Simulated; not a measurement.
# Monolayer P: surface electronic structure, part 2 of 2

Wanted: the bands by layer, the work function or ionisation potential, and valence spectra of monolayer P.

DFT, PBE, plane-wave PAW, default files, scalar-relativistic.

So far, gap on the k-mesh (eV): step 3 (relaxing the atoms) 0.741.

## (4) Layer-resolved bands, DOS and potential (continued)

Shapes are the site's partial DOS without matrix elements, which overweights lines from ligand s bands. The intensity by emission energy less the core level's binding energy, zero at the valence-band maximum; read off at these points; values in % of the unpolarised maximum:

```
emission energy less the core level's binding energy (eV)  P K-beta  P K-beta, E along x  P K-beta, E along y  P K-beta, E along z  P L2,3
                                                   -16.50      2.11                 2.19                 2.15                 1.98    9.38
                                                   -16.00      2.86                 2.98                 2.85                 2.76    14.9
                                                   -15.50      4.15                 4.34                 4.04                 4.08    27.0
                                                   -15.00      6.08                 6.44                 5.96                 5.84    46.4
                                                   -14.50      8.20                 8.90                 8.41                 7.29    61.4
                                                   -14.00      10.1                 11.2                 10.9                 8.20    69.8
                                                   -13.50      11.8                 13.0                 13.3                 9.02    79.2
                                                   -13.00      13.1                 14.3                 15.3                 9.83    88.7
                                                   -12.50      14.1                 14.2                 17.5                 10.6    99.2
                                                   -12.00      13.6                 12.4                 18.1                 10.4    90.9
                                                   -11.50      12.0                 10.4                 16.5                 9.10    63.7
                                                   -11.00      11.6                 9.73                 16.5                 8.63    49.1
                                                   -10.50      13.3                 11.3                 18.9                 9.69    48.4
                                                   -10.00      17.7                 15.7                 24.2                 13.1    68.3
                                                    -9.50      22.4                 22.4                 26.3                 18.6    96.1
                                                    -9.00      22.9                 25.4                 22.2                 21.1    86.9
                                                    -8.50      21.4                 23.7                 20.6                 20.0    68.4
                                                    -8.00      20.2                 21.6                 20.2                 18.7    51.6
                                                    -7.50      20.4                 22.5                 18.4                 20.1    43.3
                                                    -7.00      21.7                 23.0                 20.8                 21.3    25.5
                                                    -6.50      32.2                 33.0                 33.6                 30.0    33.3
                                                    -6.00      51.4                 51.9                 61.8                 40.5    26.1
                                                    -5.50      69.5                 69.2                 83.5                 55.8    20.0
                                                    -5.00      80.6                 80.7                 88.8                 72.2    30.3
                                                    -4.50      76.1                 77.3                 79.6                 71.6    41.5
                                                    -4.00      77.9                 80.5                 76.1                 77.2    38.7
                                                    -3.50      93.3                  101                 89.3                 89.4    37.1
                                                    -3.35      98.5                  109                 92.7                 94.2    40.0
                                                    -3.25      99.9                  110                 92.5                 96.6    38.9
                                                    -3.00      95.5                  105                 86.5                 95.2    32.8
                                                    -2.50      77.0                 82.1                 67.9                 81.0    17.9
                                                    -2.00      89.0                 87.3                 63.2                  116    39.6
                                                    -1.50      98.2                 97.9                 46.7                  150    51.1
                                                    -1.35      95.5                 94.6                 39.0                  153    48.1
                                                    -1.00      80.8                 81.4                 25.1                  136    39.3
                                                    -0.50      44.1                 45.5                 13.2                 73.4    13.3
                                                     0.00      23.0                 21.7                 6.82                 40.4    6.02
                                                     0.50      10.2                 9.80                 4.53                 16.2    1.57
                                                     1.00      6.08                 6.07                 3.37                 8.79    1.22
```

Shapes are the site's partial DOS without matrix elements, which overweights lines from ligand s bands. Emission peaks, by row:

```
               line  energy (eV)  height (%)
           P K-beta       -12.38        14.2
           P K-beta       -9.228       23.32
           P K-beta       -4.978       80.79
           P K-beta       -3.228         100
           P K-beta       -1.578       98.74
P K-beta, E along x       -12.73       14.51
P K-beta, E along x       -9.028       25.44
P K-beta, E along x       -4.928       81.07
P K-beta, E along x       -3.228       110.7
P K-beta, E along x       -1.628       99.41
P K-beta, E along y       -12.18       18.28
P K-beta, E along y       -9.628       26.63
P K-beta, E along y       -5.078       89.41
P K-beta, E along y       -3.328       92.88
P K-beta, E along z       -9.028       21.15
P K-beta, E along z       -4.878       73.36
P K-beta, E along z       -3.128       97.72
P K-beta, E along z       -1.378       153.1
             P L2,3       -12.38         100
             P L2,3       -9.278       99.62
             P L2,3       -6.478       33.53
             P L2,3       -4.428       42.33
             P L2,3       -3.978       38.89
             P L2,3       -3.328       40.11
             P L2,3       -1.578       51.85
```

The spectra weight each projected shell by its atomic cross section (Dirac–Hartree–Slater) and angular factor, for unpolarised light with the analyser at 90° from the beam. Broadening, on top of any smearing of the DOS itself: a Gaussian of 0.1 eV and a Lorentzian of 0.2 eV plus 0.08 times the binding energy (full widths), Fermi edge at 20 K. Each atom is damped by exp[−depth/(λ cos θ)], θ = 45° from the normal, λ from the universal curve. Curves are cut 10 eV under the photon energy, above any shell that the free atom's threshold puts out of reach, or at the lower edge of the window: 11.2 eV at 21.2 eV, 17 eV at 60 eV, 17 eV at 1486.7 eV and 17 eV at 5950 eV. Dipole terms alone, which is rough above 3 keV; no background, satellites or final-state effects.

Share of each shell in the spectrum's area (%), by photon energy:

```
shell  21.2 eV  60 eV  1486.7 eV  5950 eV
 P 3s      5.6   37.3       73.1     91.6
 P 3p     94.4   62.7       26.9      8.4
```

Regions along c: top from 10.1 to 13.6 Å, middle from 7.2 to 9.9 Å.

States with weight above 0.08 nearest the zero at X of the zone, within the window kept, -7.4 to 3.7 eV (levels that the program groups as degenerate share a row):

```
E (eV)  weight, total  weight, top  weight, middle
 -3.11           2.00         0.48            0.78
 -2.63           2.00         0.13            1.49
 -1.04           2.00         0.19            1.45
  2.04           2.00         0.29            1.15
  3.40           2.00         0.17            1.38
  3.60           2.00         0.51            0.86
```

States with weight above 0.08 nearest the zero at Γ of the zone, within the window kept, -7.4 to 3.7 eV (levels that the program groups as degenerate share a row):

```
E (eV)  weight, total  weight, top  weight, middle
 -4.71           1.00         0.10            0.70
 -4.51           1.00         0.17            0.48
 -3.54           1.00         0.05            0.78
 -1.87           1.00         0.17            0.51
 -1.82           1.00         0.09            0.67
  0.00           1.00         0.23            0.40
  0.74           1.00         0.26            0.42
  1.49           1.00         0.10            0.67
  2.65           1.00         0.10            0.65
  3.41           1.00         0.04            0.81
```

States with weight above 0.08 nearest the zero at Y of the zone, within the window kept, -7.4 to 3.7 eV (levels that the program groups as degenerate share a row):

```
E (eV)  weight, total  weight, top  weight, middle
 -4.82           2.00         0.15            1.50
 -2.74           2.00         0.22            1.31
 -2.04           2.00         0.44            0.88
  1.30           2.00         0.24            1.24
  1.93           2.00         0.24            1.24
  3.53           2.00         0.49            0.89
```

States with weight above 0.08 nearest the zero at S of the zone, within the window kept, -7.4 to 3.7 eV (levels that the program groups as degenerate share a row):

```
E (eV)  weight, total  weight, top  weight, middle
 -5.03           2.00         0.22            1.29
 -4.89           2.00         0.24            1.26
 -1.32           2.00         0.49            0.74
  2.40           2.00         0.46            0.91
```

The largest force component on a free atom is 0.096 eV/Å. The relaxation held a dispersion term that this run leaves out, so the two needn't agree; the term doesn't enter the levels.

## (5) Constant-energy maps

Analysers record intensity over the zone at fixed energy, so the same weights are taken on a square grid of wave vectors.

input.yaml reads:

```yaml
crystal:
  lattice:
    - [4.4211036847, 0.0, 0.0]
    - [0.0, 3.3059928905, 0.0]
    - [0.0, 0.0, 17.13076816]
  atoms:
    - { symbol: P, position: [0.4179076794, 0.0, 0.5618927017] }
    - { symbol: P, position: [0.0820923206, 0.5, 0.5618927017] }
    - { symbol: P, position: [0.9179076794, 0.5, 0.4381072983] }
    - { symbol: P, position: [0.5820923206, 0.0, 0.4381072983] }
kpoints:
  mp_grid: { grid: [6, 8, 1] }
scf:
  occupations: { method: fermi_dirac, width: 0.02 }
  n_extra_bands: 8
hamiltonian:
  xc: pbe
  pseudopotentials: { kind: paw }
output:
  forces: true
  write_potential: true
  volumetric_format: []
  eigenstates:
    kpoints:
      - [0.1732224, 0.381756, 0.0]
      - [0.2765696, 0.381756, 0.0]
      - [0.3799168, 0.381756, 0.0]
      - [0.483264, 0.381756, 0.0]
      - [-0.4133888, 0.381756, 0.0]
      - [-0.3100416, 0.381756, 0.0]
      # [... 73 more points ...]
      - [-0.1033472, 0.0, 0.0]
      - [0.0, 0.0, 0.0]
    e_range: [-3.0, 1.5]
    unfold:
      supercell_matrix: [[1, 0, 0], [0, 1, 0], [0, 0, 1]]
      layers:
        axis: 3
        edges: [0.204311, 0.408621, 0.423215, 0.576785, 0.591379, 0.795689]
```

Run with:

```console
dft run input.yaml --threads 2 --pin off --max-ram 4096MiB --backend cpu --events-out ev --progress --plain --runs-dir out
```

Wall time 11 s (2 threads of Arm Neoverse V2, shared host); peak memory 0.49 GiB.

A(k, E = -0.30 eV), top over kx and ky. Zero: valence-band maximum; centre [0, 0, 0]; axes [1, 0, 0], [0, 1, 0].

Values in eV⁻¹, 12 rows by 16 columns, each cell a mean:
```
0.019 0.022 0.018 0.017 0.019 0.021 0.018 0.016 0.016 0.018 0.021 0.019 0.017 0.018 0.022 0.019
0.017 0.020 0.020 0.021 0.021 0.019 0.017 0.014 0.014 0.017 0.019 0.021 0.021 0.020 0.020 0.017
0.019 0.022 0.018 0.015 0.018 0.021 0.020 0.021 0.021 0.020 0.021 0.018 0.015 0.018 0.022 0.019
0.031 0.017 0.013 0.012 0.014 0.018 0.044 0.136 0.136 0.044 0.018 0.014 0.012 0.013 0.017 0.031
0.044 0.026 0.029 0.022 0.028 0.030 0.115 0.248 0.248 0.115 0.030 0.028 0.022 0.029 0.026 0.044
0.051 0.131 0.167 0.046 0.137 0.143 0.147 0.215 0.215 0.147 0.143 0.137 0.046 0.167 0.131 0.051
0.051 0.131 0.167 0.046 0.137 0.143 0.147 0.215 0.215 0.147 0.143 0.137 0.046 0.167 0.131 0.051
0.044 0.026 0.029 0.022 0.028 0.030 0.115 0.248 0.248 0.115 0.030 0.028 0.022 0.029 0.026 0.044
0.031 0.017 0.013 0.012 0.014 0.018 0.044 0.136 0.136 0.044 0.018 0.014 0.012 0.013 0.017 0.031
0.019 0.022 0.018 0.015 0.018 0.021 0.020 0.021 0.021 0.020 0.021 0.018 0.015 0.018 0.022 0.019
0.017 0.020 0.020 0.021 0.021 0.019 0.017 0.014 0.014 0.017 0.019 0.021 0.021 0.020 0.020 0.017
0.019 0.022 0.018 0.017 0.019 0.021 0.018 0.016 0.016 0.018 0.021 0.019 0.017 0.018 0.022 0.019
```
Columns: kx (Å⁻¹) from -1.18 to 1.18; rows upwards: ky (Å⁻¹) from -1.18 to 1.18.

A(k, E = -0.80 eV), top over kx and ky. Zero: valence-band maximum; centre [0, 0, 0]; axes [1, 0, 0], [0, 1, 0].

Values in eV⁻¹, 12 rows by 16 columns, each cell a mean:
```
0.063 0.102 0.069 0.053 0.074 0.094 0.063 0.040 0.040 0.063 0.094 0.074 0.053 0.069 0.102 0.063
0.043 0.069 0.074 0.073 0.074 0.065 0.040 0.022 0.022 0.040 0.065 0.074 0.073 0.074 0.069 0.043
0.082 0.103 0.064 0.047 0.069 0.096 0.091 0.107 0.107 0.091 0.096 0.069 0.047 0.064 0.103 0.082
0.259 0.062 0.039 0.034 0.042 0.082 0.193 0.290 0.290 0.193 0.082 0.042 0.034 0.039 0.062 0.259
0.442 0.146 0.188 0.173 0.183 0.171 0.159 0.089 0.089 0.159 0.171 0.183 0.173 0.188 0.146 0.442
0.410 0.076 0.075 0.205 0.050 0.151 0.240 0.066 0.066 0.240 0.151 0.050 0.205 0.075 0.076 0.410
0.410 0.076 0.075 0.205 0.050 0.151 0.240 0.066 0.066 0.240 0.151 0.050 0.205 0.075 0.076 0.410
0.442 0.146 0.188 0.173 0.183 0.171 0.159 0.089 0.089 0.159 0.171 0.183 0.173 0.188 0.146 0.442
0.259 0.062 0.039 0.034 0.042 0.082 0.193 0.290 0.290 0.193 0.082 0.042 0.034 0.039 0.062 0.259
0.082 0.103 0.064 0.047 0.069 0.096 0.091 0.107 0.107 0.091 0.096 0.069 0.047 0.064 0.103 0.082
0.043 0.069 0.074 0.073 0.074 0.065 0.040 0.022 0.022 0.040 0.065 0.074 0.073 0.074 0.069 0.043
0.063 0.102 0.069 0.053 0.074 0.094 0.063 0.040 0.040 0.063 0.094 0.074 0.053 0.069 0.102 0.063
```
Columns: kx (Å⁻¹) from -1.18 to 1.18; rows upwards: ky (Å⁻¹) from -1.18 to 1.18.

Levels are drawn here with a half width of 0.15 eV, so heights of A(k,E) don't compare between steps with other widths.

In the map at -0.30 eV the intensity peaks 0.44 Å⁻¹ from the map's centre (the map runs past the first zone), and 11 % of the points pass 30 % of that peak; the grid step of 0.15 Å⁻¹ is coarse against sharp contours.

## (6) Results

```json
{"ionisation potential": "4.91 eV", "electron affinity (Kohn–Sham)": "4.16 eV"}
```

What this shows: The valence top of monolayer P lies 4.91 eV below the vacuum and the lowest empty level 4.16 eV. The gap on the path is nearly direct (the least direct gap, at Γ, is within 0.03 eV). At 21.2 eV the valence spectrum has its highest listed peaks within 10.8 eV at 1.5 eV (P 3p), 3.3 eV (P 3p), 5.0 eV (P 3p) and 9.3 eV (P 3p). At 1486.7 eV the valence spectrum has its highest listed peaks within 16.6 eV at 1.5 eV (P 3p), 3.3 eV (P 3p), 4.5 eV (P 3s), 9.3 eV (P 3s) and 12.4 eV (P 3s). The shell named is the one with most of the intensity, cross sections included, not always the one with most states there. In the main run, from 1486.7 eV towards hard X-rays the P 3s share grows by 19 points, as its cross section falls more slowly with photon energy than those of the shells it gains on. The affinity uses the Kohn–Sham gap, which is too small, so the true affinity is lower and the true ionisation potential usually higher.

[Logs are printed without paths, hosts, clocks, repeated set-up lines and the standing remarks that a program may print on its own settings, such as how far it seeks lower states.]

[Hosts, paths, dates, database ids (printed as entryN), source tags and the programs' standing remarks are cut or masked in the printed files.]

[Maps of the electrostatic potential energy from the program leave out the sawtooth potential of an applied field or a dipole correction, so their vacuum need not be flat; work functions include it.]
